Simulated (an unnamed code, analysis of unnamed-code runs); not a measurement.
# Na2MoO4 (Fd-3m): a line between two Mo sites for an added electron, part 2 of 2

Aim: the energy barrier that a trapped electron meets when it moves from one Mo atom to another one nearby in Na2MoO4 (Fd-3m). The model is a cell of 56 host atoms.

unnamed code; plane-wave PAW DFT, PBEsol+U; relaxation of all atoms of a supercell at fixed charge in a uniform background.

So far. Step 2 (The cell without the carrier): The largest displacement from an ideal site is 0.005 Å. Step 3 (The electron on the first site): The largest changes of the moments are 0.45 μB on Mo20, 0.02 μB on O49 and 0.02 μB on O30. The largest part sits on the chosen site.

In doubt: warnings of the run leave room for a lower electronic state (unnamed code), so energies may not be the lowest and differences between runs may mislead.

## 4. The electron on the second site

The same start is made on the second site, to get the end of the hop.

B.relax/input.yaml

```yaml
crystal:
  lattice:
    - [9.08573038, 0.0, 0.0]
    - [0.0, 9.08573038, 0.0]
    - [0.0, 0.0, 9.08573038]
  atoms:
    - { symbol: Na, position: [0.124464, 0.124525, 0.125544] }
    - { symbol: Na, position: [0.12445, 0.624619, 0.625295] }
[... 17 atom lines left out ...]
    - { symbol: Mo, position: [0.499341, 0.499651, 0.500567] }
[... 2 atom lines left out ...]
    - { symbol: Mo, position: [0.749397, 0.249686, 0.250623], spin: 1.0 }
[... 12 atom lines left out ...]
    - { symbol: O, position: [0.612097, 0.612434, 0.387755] }
[... 2 atom lines left out ...]
    - { symbol: O, position: [0.612114, 0.386849, 0.613419] }
[... 7 atom lines left out ...]
    - { symbol: O, position: [0.630147, 0.368848, 0.131494] }
[... 1 atom line left out ...]
    - { symbol: O, position: [0.386557, 0.386825, 0.387838] }
[... 6 atom lines left out ...]
    - { symbol: O, position: [0.862403, 0.636887, 0.637498] }
total_charge: -1
basis:
  ecutwfc: 420
  xc_grid: 2
hamiltonian:
  xc: pbesol
  hubbard: { sites: [{ species: Mo, l: d, u_eff: 5.0 }] }
kpoints:
  mp_grid: { grid: [1, 1, 1] }
magnetization:
  spin_polarized: true
  initial_magnetization: 1
  spin_locking: { lock_magnetization: hard }
scf:
  occupations: { method: fermi_dirac, width: 0.01 }
  max_iter: 120
  lower_state_search: "off"
output:
  forces: true
relax:
  f_tol: 0.015
  max_steps: 70
  escape_saddle: false
checkpoint:
  write: "../B.relax.run"
  compress: false
  write_wavefunctions: true
  write_every: 100000
```

Launch:

```sh
$ dft run input.yaml --threads 4 --pin off --max-ram 9420MiB --backend cpu --events-out ev --progress --plain --runs-dir out
```

Numbers of over 12 decimals in the logs are rounded to 6 here.

Log:

```text
[...]
Crystal: 56 atoms, lattice volume = 750.032 Å³
Basis set: ecut = 420 eV, 14771 PW (Γ), exchange–correlation on 128×128×128 points (8 copies of the dense FFT grid, shifted against one another)
Bands: 281, of which v1, the nominal top of the filled ones, is band 225 counted from 1 (224 counted from 0)
Symmetry: 1 space group operations
[...]
k-points: 1
[...]
Starting moments: Σ|m| = 1 μB on 1 of 56 sites
[...]
SCF iter   1: F=—  HF=-80765.483168 eV  |F-HF|=—  |Δ(HF+E_count)|=         —  Δρ=5.94e-2 (↑5.94e-2 ↓5.65e-2)  dr2=1.99e2  dr2_m=3.35e-1  M=1.000 μB ∫|m|=1.394 μB  β_m=0.30  ethr=3.10e-3  ⟨swp⟩=6.0  Hψ=2072  notcnv=0
[...]
F+E_penalty+E_count = -80718.67109400 eV   max|allowed force component| = 7.282e-3 eV/Å
  atoms:
    - { symbol: Na, position: [0.120505, 0.126311, 0.127195] }
    - { symbol: Na, position: [0.123641, 0.623765, 0.624560] }
    [... 1 atom left out ...]
    - { symbol: Na, position: [0.625839, 0.617931, 0.127960] }
[...]
- { symbol: Na, position: [0.873035, 0.617836, 0.372858] }
[...]
- { symbol: Mo, position: [0.497993, 0.501349, 0.502202] }
[...]
- { symbol: Mo, position: [0.749482, 0.249615, 0.250441] }
[...]
- { symbol: O, position: [0.871672, 0.364132, 0.364884] }
[...]
- { symbol: O, position: [0.609952, 0.615780, 0.390472] }
    [... 2 atoms left out ...]
    - { symbol: O, position: [0.609956, 0.389601, 0.616626] }
    [... 3 atoms left out ...]
    - { symbol: O, position: [0.627288, 0.135091, 0.364870] }
    [... 3 atoms left out ...]
    - { symbol: O, position: [0.627307, 0.364201, 0.136078] }
    [... 1 atom left out ...]
    - { symbol: O, position: [0.382642, 0.390067, 0.390921] }
    [... 7 atoms left out ...]
[key lines of the parts left out:]
SCF converged after 12 iterations
Magnetization: 1.0000 μB (225.0000 up, 224.0000 down)
Free energy (F): -80718.671094 eV
Fermi energy:    8.263016 (↑ 8.264500, ↓ 6.805370) eV
```

The job ended after 83 s (4 threads of Arm Neoverse V1, shared host; peak memory 1.5 GiB).

Distances from Mo23 without and with the electron:

```tsv
atom	without (Å)	with (Å)
O43	1.77	1.84
O55	1.78	1.84
O27	1.78	1.84
O47	1.78	1.84
```

The largest changes of the moments are 0.45 μB on Mo23, 0.02 μB on O27 and 0.02 μB on O43. The largest part sits on the chosen site.

## 5. Points on the line between the two structures

All atoms move on the straight line between the two relaxed structures, 2.24 amu^1/2 Å long in mass-weighted terms. Each point starts from the state of the point before, once from either end, so that both localised states can be followed; the midpoint is also started with the carrier shared.

A.x0500/input.yaml

```yaml
crystal:
  lattice:
    - [9.08573038, 0.0, 0.0]
    - [0.0, 9.08573038, 0.0]
    - [0.0, 0.0, 9.08573038]
  atoms:
    - { symbol: Na, position: [0.122936, 0.125884, 0.126751] }
    - { symbol: Na, position: [0.128373, 0.623144, 0.623945] }
[... 17 atom lines left out ...]
    - { symbol: Mo, position: [0.498743, 0.500479, 0.501326], spin: 1.0 }
[... 2 atom lines left out ...]
    - { symbol: Mo, position: [0.750374, 0.248859, 0.2497] }
[... 12 atom lines left out ...]
    - { symbol: O, position: [0.609448, 0.618024, 0.385112] }
[... 6 atom lines left out ...]
    - { symbol: O, position: [0.633699, 0.133927, 0.362643] }
[... 3 atom lines left out ...]
    - { symbol: O, position: [0.633728, 0.361885, 0.13484] }
[... 1 atom line left out ...]
    - { symbol: O, position: [0.386325, 0.384513, 0.385337] }
[... 6 atom lines left out ...]
    - { symbol: O, position: [0.863717, 0.637876, 0.638678] }
total_charge: -1
basis:
  ecutwfc: 420
  xc_grid: 2
hamiltonian:
  xc: pbesol
  hubbard: { sites: [{ species: Mo, l: d, u_eff: 5.0 }] }
kpoints:
  mp_grid: { grid: [1, 1, 1] }
magnetization:
  spin_polarized: true
  initial_magnetization: 1
  spin_locking: { lock_magnetization: hard }
scf:
  occupations: { method: fermi_dirac, width: 0.01 }
  max_iter: 120
  lower_state_search: "off"
output:
  forces: true
  eigenvalues: true
  eigenstates: { localisation: true }
  write_density: true
  write_potential: true
  volumetric_format: npy
checkpoint:
  read: "../A.x0375.run"
  write: "../A.x0500.run"
  compress: false
  write_wavefunctions: true
  write_every: 100000
```

Log:

```text
[...]
Warning: checkpoint.read: the run can stay near the saved state's solution: 56 site(s) moved relative to the saved geometry (max |Δs| = 1.606e-3 fractional); [...]
[...]
Crystal: 56 atoms, lattice volume = 750.032 Å³
Basis set: ecut = 420 eV, 14771 PW (Γ), exchange–correlation on 128×128×128 points (8 copies of the dense FFT grid, shifted against one another)
Bands: 281, of which v1, the nominal top of the filled ones, is band 225 counted from 1 (224 counted from 0)
Symmetry: 1 space group operations
[...]
k-points: 1
[...]
Starting moments: Σ|m| = 1 μB on 1 of 56 sites; this step starts from the density that it was given
[...]
SCF iter  36: F=—  HF=-80718.472268 eV  |F-HF|=—  |Δ(HF+E_count)|=   1.42e-6  Δρ=1.64e-5 (↑1.64e-5 ↓5.63e-7)  dr2=4.73e-6  dr2_m=4.65e-7  M=1.000 μB ∫|m|=1.308 μB  ethr=1.93e-10  ⟨swp⟩=7.0  Hψ=2463  notcnv=0
[...]
iteration 36: the SCF's residuals had fallen too slowly under its mixing. It goes on by minimising its free energy, and can end on another state than longer mixing would; [...]
SCF iter  37: F=—  HF=-80718.472268 eV  |F-HF|=—  |Δ(HF+E_count)|=   9.55e-8  Δρ=3.04e-6 (↑3.04e-6 ↓1.28e-6)  dr2=5.94e-8  dr2_m=2.09e-8  M=1.000 μB ∫|m|=1.308 μB  ethr=2.23e-11  ⟨swp⟩=6.0  Hψ=3036  notcnv=0
[...]
SCF iter  54: F=-80718.483646 eV  HF=-80718.483646 eV  |F-HF|=1.78e-9  |Δ(HF+E_count)|=  1.46e-11  Δρ=5.26e-7 (↑5.26e-7 ↓9.16e-8)  dr2=3.51e-9  dr2_m=4.53e-10  M=1.000 μB ∫|m|=1.278 μB  ethr=1.00e-12  ⟨swp⟩=4.0  Hψ=2642  notcnv=0
SCF 1 converged in 54 iterations: F = -80718.483646 eV  dr2 = 3.51e-9
[...]
SCF converged after 54 iterations
Stability not told: the SCF's own minimisation came to no verdict on its close; the lowest value that the minimisation read is 3.4e-2 (residual 1.5e-2): no lower mode is shown, and none is ruled out
Magnetization: 1.0000 μB (225.0000 up, 224.0000 down)
Absolute magnetization: 1.2832 μB (∫|ρ↑−ρ↓|, with the PAW one-centre terms)
[...]
Per-site moments (μB) at R_I (Å): [(8.421235944875047e-5, 0.956172), (0.000521248, 0.972088), (0.000400361, 0.961281), [... 53 left out ...]
Free energy (F): -80718.483646 eV
[...]
Internal energy: -80718.475802 eV  (E = F + TS)
E sigma→0 (E₀):  -80718.479724 eV
Entropy (-TS):   -0.007844 eV (-0.140 meV/atom)
Fermi energy:    8.197501 (↑ 8.197501, ↓ 6.563368) eV
[...]
--- Forces (eV/Å), atoms counted from 1 ---
  atom   1  Na     0.00038141    -0.00781351     0.00270303
  atom   2  Na    -0.00011137     0.00694129    -0.00118351
  [... 8 atoms left out ...]
  atom  11  Na     0.00371066    -0.00165659     0.00970795
  [... 4 atoms left out ...]
  atom  16  Na     0.00446900     0.00848493     0.00761739
  [... 3 atoms left out ...]
  atom  20  Mo    -0.00308708    -0.01604371     0.09571360
  [... 2 atoms left out ...]
  atom  23  Mo     0.05480436     0.05991783    -0.05565431
  [... 3 atoms left out ...]
  atom  27  O     -0.09691066     0.00006915    -0.11765550
  [... 8 atoms left out ...]
  atom  36  O      0.05657593     0.03279988     0.03132440
  [... 2 atoms left out ...]
  atom  39  O      0.03817660    -0.03523642    -0.05225232
  [... 3 atoms left out ...]
  atom  43  O      0.09786150    -0.02222249    -0.09614232
  [... 3 atoms left out ...]
  atom  47  O      0.07232518    -0.01157344     0.12204301
  [... 1 atom left out ...]
  atom  49  O     -0.05443087    -0.02297243     0.00461657
  [... 7 atoms left out ...]
  max |Σ_I F_I| component: 1.59e-4 eV/Å
--- Band table (eV) ---
[...]
Occupation matrices written to <dir>
```

It took 6.4 min on 4 threads; peak memory 1.7 GiB; 24 min of CPU time.

From eigenstates.tsv, first k-point; energies on the run's zero. The participation number counts the atoms that a state is spread over, of 56; bands count from 0.

```tsv
spin	band	energy (eV)	occupation	participation	largest share on	share
down	218	4.388	1.00	8.8	O43	0.24
down	219	4.396	1.00	10.2	O47	0.17
down	220	4.432	1.00	12.0	O36	0.13
down	221	4.463	1.00	8.0	O30	0.23
down	222	4.475	1.00	7.3	O30	0.24
down	223	4.497	1.00	8.3	O36	0.18
down	224	8.631	0.00	12.5	Mo18	0.17
down	225	8.641	0.00	15.0	Mo17	0.12
down	226	8.718	0.00	10.3	Mo18	0.20
down	227	8.720	0.00	10.3	Mo24	0.19
down	228	8.789	0.00	12.4	Mo21	0.18
up	219	4.397	1.00	9.8	O47	0.18
up	220	4.429	1.00	12.7	O49	0.12
up	221	4.468	1.00	7.6	O30	0.24
up	222	4.473	1.00	7.0	O30	0.26
up	223	4.505	1.00	7.8	O49	0.22
up	224	8.179	0.87	7.7	Mo20	0.24
up	225	8.216	0.13	7.9	Mo23	0.24
up	226	8.619	0.00	13.1	Mo18	0.17
up	227	8.623	0.00	14.3	Mo24	0.14
up	228	8.686	0.00	8.9	Mo18	0.19
up	229	8.690	0.00	8.9	Mo24	0.21
```

The largest moments in the atoms' spheres: Mo20 0.26, Mo23 0.25, Mo22 0.01, O47 -0.01, Mo17 0.01, O27 -0.01 μB.

Spin density in the ac plane at fractional y = 0.375, through the centre, with atoms of Na and O within 0.45 Å of it.

Ten even steps from '_' (-1.86 × 1e-2 e/Å³) to '@' (3.43 × 1e-2 e/Å³), each cell a mean:
```
--------------------------------------------------
--------------------------------------------------
--------------------------------------------------
--------------------------------------------------
--------------------------------------------------
--------------------------------------------------
--------------------------------------------------
----------------------------++--::----------------
----------------------------++--::----------------
--------------------------::..__--==--------------
----------------------======::::------------------
----------------------==++==----------------------
------------------::--==++==----------------------
----------------==::__::====----------------------
--------------==++--::::----------------..__..::--
------------------::====----------------..__==----
--------------------====----------==**++--::------
----------------------------------**@@@@**--------
--------------------------------::==##%%++==------
------------------------------::..::======--------
----------------------------::..____--------------
----------------------------::----::--------------
--------------------------------------------------
--------------------------------------------------
```
Columns run along a (9.1 Å), rows up along c (9.1 Å). Atoms in or near the plane, at fractional coordinates: Na at (0.13, 0.38), Na at (0.62, 0.88), Na at (0.38, 0.13), Na at (0.87, 0.62), O at (0.36, 0.87), O at (0.87, 0.36), O at (0.11, 0.11), O at (0.61, 0.62), O at (0.14, 0.64), O at (0.63, 0.13), O at (0.39, 0.39), O at (0.89, 0.89).

Valence density in the ac plane at fractional y = 0.375, through the centre, with atoms of Na and O within 0.45 Å of it. It is the smooth field of the valence electrons, not physical close to the nuclei.

Values in e/Å³, 13 rows by 16 columns, each cell a mean:
```
 0  0  0  0  0  1  1  0  0  1  2  0  0  1  2  1
 0  0  0  0  1  5  4  1  0  8 12  1  0  3  5  2
 0  0  0  0  1  2  1  0  0  1  1  0  0  0  1  0
 0  1  1  1  0  0  0  0  0  1  0  0  0  0  0  0
 0  3  6  2  0  0  0  0  1  4  4  1  0  8 10  1
 0  1  2  1  0  0  0  0  1  3  2  0  0  3  4  0
 0  0  0  0  0  0  1  0  0  0  0  0  0  0  0  0
 0  5  8  1  0  2  5  1  0  0  0  0  0  2  3  0
 0  4  8  1  0  2  3  1  0  0  0  0  1  4  4  1
 0  0  0  0  0  0  0  0  0  0  0  0  0  1  0  0
 0  1  1  0  0  3  5  0  0  2  3  1  0  0  0  0
 1  4  4  1  0  6 11  1  0  2  4  1  0  0  0  0
 0  1  1  0  0  0  0  0  0  0  0  0  0  0  0  0
```
Columns run along a (9.1 Å), rows up along c (9.1 Å). Atoms in or near the plane, at fractional coordinates: Na at (0.13, 0.38), Na at (0.62, 0.88), Na at (0.38, 0.13), Na at (0.87, 0.62), O at (0.36, 0.87), O at (0.87, 0.36), O at (0.11, 0.11), O at (0.61, 0.62), O at (0.14, 0.64), O at (0.63, 0.13), O at (0.39, 0.39), O at (0.89, 0.89).

Electrostatic potential energy in the ac plane at fractional y = 0.375, through the centre, with atoms of Na and O within 0.45 Å of it. With pseudopotentials it is smooth inside the atoms' cores, unlike the true potential.

Ten even steps from '_' (-47 eV) to '@' (11 eV), each cell a mean:
```
%%%%@@@@@@@@@@@@@@@@@@@@@@@@%%%%%%@@@@@@@@@@%%%%%%
%%@@@@@@@@@@@@@@**++##@@@@%%**::--##@@@@%%==::==%%
@@@@@@@@@@@@@@##::..==%%@@%%--____==%%@@##::__::##
@@@@@@@@@@@@@@**::..==@@@@%%==....**@@@@%%==--++@@
@@@@@@@@@@%%%%%%**++##@@@@@@%%****%%@@@@@@@@%%@@@@
@@@@@@@@@@%%%%%%%%@@@@@@@@@@@@@@@@@@@@@@@@@@@@@@@@
@@@@@@####%%%%%%@@@@@@@@@@@@@@@@@@@@@@@@@@%%%%@@@@
@@@@++::--##%%@@@@@@@@@@@@@@**==**@@@@@@##====##@@
@@%%--__..**@@@@@@@@@@@@@@%%::__--%%@@%%==____==%%
@@@@++--==%%@@@@@@@@@@@@@@%%--..--%%@@%%++____==%%
@@@@@@%%@@@@@@@@@@@@@@%%%%%%##++##@@@@@@%%****%%@@
@@@@@@@@@@@@@@@@@@@@@@%%%%%%%%@@@@@@@@@@@@@@@@@@@@
@@@@%%%%%%@@@@@@@@%%%%%%%%%%%%@@@@@@@@@@@@@@@@@@@@
@@%%==::++%%@@@@**----**%%@@@@@@@@@@@@@@%%****%%@@
@@**____..##@@@@==__..++@@@@@@@@@@@@@@@@++....++@@
@@##::__--##@@@@**----##@@@@@@@@@@@@@@@@++....++@@
@@%%##**##%%@@@@@@%%%%@@@@@@@@@@@@@@%%%%##++++%%@@
@@@@@@@@@@@@@@@@@@@@@@@@@@@@@@@@@@%%%%%%%%@@@@@@@@
@@@@@@@@@@@@@@@@%%%%%%@@@@@@@@%%%%%%%%%%%%@@@@@@@@
@@@@****%%@@@@%%++::--##@@@@##----**%%@@@@@@@@@@@@
@@**::..++@@@@##::____**@@@@++..__==@@@@@@@@@@@@@@
@@++....==@@@@%%==__..##@@@@##----**@@@@@@@@@@@@@@
%%##++++%%@@@@@@%%**##%%@@@@@@%%%%@@@@@@@@@@@@@@%%
%%%%@@@@@@@@@@@@@@@@@@@@@@@@@@@@@@@@@@@@@@@@@@%%%%
```
Columns run along a (9.1 Å; values clipped at the 3rd and 97th percentile), rows up along c (9.1 Å). Atoms in or near the plane, at fractional coordinates: Na at (0.13, 0.38), Na at (0.62, 0.88), Na at (0.38, 0.13), Na at (0.87, 0.62), O at (0.36, 0.87), O at (0.87, 0.36), O at (0.11, 0.11), O at (0.61, 0.62), O at (0.14, 0.64), O at (0.63, 0.13), O at (0.39, 0.39), O at (0.89, 0.89).

Free energies from the first end:

```tsv
started from	fraction	energy (eV)	moment change on Mo20 (μB)	on Mo23 (μB)
first site	0	0.000	0.45	0.00
first site	0.125	0.020	0.44	0.00
first site	0.25	0.077	0.43	0.01
first site	0.375	0.158	0.39	0.09
first site	0.5	0.199	0.27	0.25
first site	0.625	0.170	0.09	0.38
second site	0.875	0.031	0.00	0.44
second site	0.75	0.088	0.01	0.43
second site	0.625	0.170	0.09	0.38
second site	0.5	0.199	0.27	0.25
second site	0.375	0.158	0.39	0.09
shared	0.5	0.200	0.26	0.25
second site	1	0.011	0.00	0.45
```

## 6. What came out

- barrier forward: 0.20 eV
- barrier backward: 0.19 eV
- distance of the two sites without the carrier: 3.93 Å
- carrier at the midpoint: shared

**Reading.** On this line the electron must cross 0.20 eV to hop 3.93 Å; the ends differ by 0.011 eV, although the sites are alike, so the higher end has not found its lowest form and the barrier is uncertain by that much. At the midpoint the lowest state found shares the carrier between both sites, and no finished start kept it on one. That fits an adiabatic hop but does not prove it, since self-interaction left by this U favours sharing too. With an assumed attempt frequency of 1e13 per second the rate at 300 K would be 5e+09 per second for this barrier, if every crossing succeeded. A straight line need not be the lowest path, so the true barrier at this U can be lower, or higher if the ends can still break their symmetry. No run compares the localised electron with one spread in the band, so its binding is unknown and the barrier may exceed it. The program's search for lower electronic states was switched off in all runs, so that each state is followed; none is shown to be the lowest at its structure. No image-charge correction is applied; it nearly cancels along the line while the charge stays localised. What this leaves open: sampling at the zone centre alone can move energies of charged and open-shell states by tenths of an eV or more in cells of this size; gap and trapping depend on the U chosen (Mo d 5.0 eV).

[Logs are printed without paths, hosts, clocks, repeated set-up lines and the standing remarks that a program may print on its own settings, such as how far it seeks lower states.]

[Hosts, paths, dates, database ids (printed as entryN), source tags and the programs' standing remarks are cut or masked in the printed files.]
